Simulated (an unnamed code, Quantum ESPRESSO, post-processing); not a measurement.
# Work-function anisotropy of W, part 2 of 2

Wanted: work functions of W face by face, under two functionals.

Quantum ESPRESSO 7.5; plane-wave DFT, PBE, GBRV ultrasoft pseudopotentials; geometry and cross-check by the unnamed code with PAW datasets.

So far. Step 11 (Potential by pp.x of (100)): On (100) the work function under PBEsol lies +0.10 eV from PBE's. Step 12 (Relaxation with the unnamed code of (111)): The relaxation lowers the energy by 57 meV an atom. Held were the atoms numbered 3, 4, 5, 6 and 7; the forces quoted are those on the free ones.

**13. SCF with pw.x of (111), PBE**

Level of this step: plane-wave DFT, PBE, GBRV ultrasoft pseudopotentials (Quantum ESPRESSO 7.5).

The input, 111.pbe.in:

```
&control
  prefix = '111.pbe'
  outdir = './out'
  pseudo_dir = './pseudo'
  calculation = 'scf'
  tprnfor = .true.
/
&system
  ibrav = 0
  nat = 9
  ntyp = 1
  ecutwfc = 40
  ecutrho = 200
  occupations = 'smearing'
  smearing = 'mv'
  degauss = 0.02
/
&electrons
  conv_thr = 1e-07
  mixing_beta = 0.4
  electron_maxstep = 120
  mixing_mode = 'local-TF'
/
ATOMIC_SPECIES
  W   183.8400  w_pbe_v1.2.uspp.F.UPF
CELL_PARAMETERS angstrom
  4.46891485710098 0.00000000002887 0.00000000000000
  2.23445742852549 3.87019379361359 0.00000000000000
  0.00000000000000 0.00000000000000 23.29770740260000
ATOMIC_POSITIONS crystal
  W   0.333333333333 0.333333333333 0.352570425432
  W   0.666666666667 0.666666666667 0.385085766413
  W   0.000000000000 0.000000000000 0.421690713200
  W   0.333333333333 0.333333333333 0.460845356600
  W   0.666666666667 0.666666666667 0.500000000000
  W   0.000000000000 0.000000000000 0.539154643400
  W   0.333333333333 0.333333333333 0.578309286800
  W   0.666666666667 0.666666666667 0.614914234931
  W   -0.000000000000 -0.000000000000 0.647429571717
K_POINTS automatic
  6 6 1 0 0 0
```

Launch:

```
$ OMP_NUM_THREADS=1 mpirun -n 4 pw.x -nk 2 -in 111.pbe.in > 111.pbe.out
```

This step gave:

```
free energy  : -19478.4505 eV
Fermi energy : 5.396 eV
```

**14. Potential by pp.x of (111)**

The input, 111.pbe.pot.in:

```
&inputpp
  prefix = '111.pbe'
  outdir = './out'
  filplot = '111.pbe.pot.dat'
  plot_num = 11
/
```

Launch:

```
$ OMP_NUM_THREADS=1 mpirun -n 4 pp.x -in 111.pbe.pot.in > 111.pbe.pot.out
```

Read from the output:

```
work function of the upper face                                       : 4.094 eV
slope of the potential above                                          : 4.15e-4 eV/Å
upper vacuum line continued to the top atoms, over the Fermi level    : 4.092 eV
work function of the lower face                                       : 4.094 eV
slope of the potential below                                          : -3.16e-4 eV/Å
lower vacuum line continued to the bottom atoms, over the Fermi level : 4.092 eV
```

Electrostatic potential energy of an electron; zero at the Fermi level. The potential energy, planar mean by z:

| z (Å) | potential energy, planar mean (eV) |
| --- | --- |
| 0 | 4.09 |
| 1 | 4.09 |
| 2 | 4.09 |
| 3 | 4.09 |
| 4 | 4.09 |
| 5 | 4.08 |
| 6 | 3.92 |
| 7 | 2.38 |
| 8 | -5.80 |
| 9 | -10.7 |
| 10 | -9.91 |
| 11 | -9.77 |
| 12 | -9.90 |
| 13 | -9.98 |
| 14 | -10.6 |
| 15 | -8.49 |
| 16 | 0.656 |
| 17 | 3.75 |
| 18 | 4.06 |
| 19 | 4.09 |
| 20 | 4.09 |
| 21 | 4.09 |
| 22 | 4.09 |
| 23 | 4.09 |

**15. SCF with pw.x of (111), PBEsol**

Level of this step: plane-wave DFT, PBEsol, GBRV ultrasoft pseudopotentials (Quantum ESPRESSO 7.5).

111.pbesol.in is the input of step 13 with these lines changed:

```diff
@@ -1,3 +1,3 @@
 &control
-  prefix = '111.pbe'
+  prefix = '111.pbesol'
   outdir = './out'
@@ -24,3 +24,3 @@
 ATOMIC_SPECIES
-  W   183.8400  w_pbe_v1.2.uspp.F.UPF
+  W   183.8400  w_pbesol_v1.2.uspp.F.UPF
 CELL_PARAMETERS angstrom
```

Launch:

```
$ OMP_NUM_THREADS=1 mpirun -n 4 pw.x -nk 2 -in 111.pbesol.in > 111.pbesol.out
```

Numbers from this step:

* free energy: -19465.9976 eV
* Fermi energy: 5.273 eV

**16. Electrostatic potential of (111)**

The input, 111.pbesol.pot.in:

```
&inputpp
  prefix = '111.pbesol'
  outdir = './out'
  filplot = '111.pbesol.pot.dat'
  plot_num = 11
/
```

Launch:

```
$ OMP_NUM_THREADS=1 mpirun -n 4 pp.x -in 111.pbesol.pot.in > 111.pbesol.pot.out
```

Read from the output:

| Property | Result |
| --- | --- |
| work function of the upper face | 4.186 eV |
| slope of the potential above | 3.72e-4 eV/Å |
| upper vacuum line continued to the top atoms, over the Fermi level | 4.183 eV |
| work function of the lower face | 4.186 eV |
| slope of the potential below | -2.84e-4 eV/Å |
| lower vacuum line continued to the bottom atoms, over the Fermi level | 4.184 eV |

On (111) the work function under PBEsol lies +0.09 eV from PBE's.

**17. The series side by side**

All levels:

| level | work function (eV) | unnamed code, PBE (eV) |
| --- | --- | --- |
| (110), PBE | 4.839 | 4.832 |
| (110), PBEsol | 4.946 | - |
| (100), PBE | 4.161 | 4.154 |
| (100), PBEsol | 4.26 | - |
| (111), PBE | 4.094 | 4.062 |
| (111), PBEsol | 4.186 | - |

**18. The arithmetic**

For (110) under PBE, on the run's own zero: φ = 14.762 − (9.923) = 4.839 eV.

**19. Outcome**

| Property | Result |
| --- | --- |
| work function of (110), PBE | 4.84 eV |
| work function of (110), PBEsol | 4.95 eV |
| work function of (100), PBE | 4.16 eV |
| work function of (100), PBEsol | 4.26 eV |
| work function of (111), PBE | 4.09 eV |
| work function of (111), PBEsol | 4.19 eV |

Under PBE the work functions are 4.84 eV on (110), 4.16 eV on (100) and 4.09 eV on (111). In order of packing, from 7.06 to 17.30 Å² an atom, the faces are (110), (100) and (111). The work function falls in the same order, as Smoluchowski's picture of charge smoothing over rough faces expects, though faces within 0.08 eV of each other are not told apart by these slabs. PBEsol lies +0.09 to +0.11 eV from PBE on the same atoms, nearly a rigid shift. The top two spacings change by -1.9 and +1.7 % on (110), -8.8 and +2.7 % on (100) and -17.0 and -6.5 % on (111). The unnamed code, with Fermi-Dirac smearing and its own datasets, agrees within 0.03 eV under PBE. The slabs are thin and unreconstructed, at the tabulated lattice constant; thickness and mesh leave some 0.05 to 0.1 eV open. PBE lies under the measured values on every face, as gradient-corrected functionals often do. Spin-orbit coupling is left out; depending on the atoms that carry the levels of interest, it can split and shift them by tenths of an eV to an eV or more.

Comparison with the measured values:

| quantity | measured | PBE | PBEsol |
| --- | --- | --- | --- |
| work function of (110) (eV) | 5.25 | 4.84 (-0.41 eV) | 4.95 (-0.30 eV) |
| work function of (100) (reconstructs in reality) (eV) | 4.65 | 4.16 (-0.49 eV) | 4.26 (-0.39 eV) |
| work function of (111) (eV) | 4.47 | 4.09 (-0.38 eV) | 4.19 (-0.28 eV) |

Measured values from arxiv:1902.07811 (2019).

How well it matches: The grades are ours: good and fair within 3 and 7 % for the work function of (110), 3 and 7 % for the work function of (100) and 3 and 7 % for the work function of (111). Other measurements of the same face can differ from the value quoted by 0.1 to 0.2 eV.

[Logs are printed without paths, hosts, clocks, repeated set-up lines and the standing remarks that a program may print on its own settings, such as how far it seeks lower states.]

[Hosts, paths, dates, database ids (printed as entryN), source tags and the programs' standing remarks are cut or masked in the printed files.]

[Maps of the electrostatic potential energy from the unnamed code leave out the sawtooth potential of an applied field or a dipole correction, so their vacuum need not be flat; planar profiles and work functions include it.]
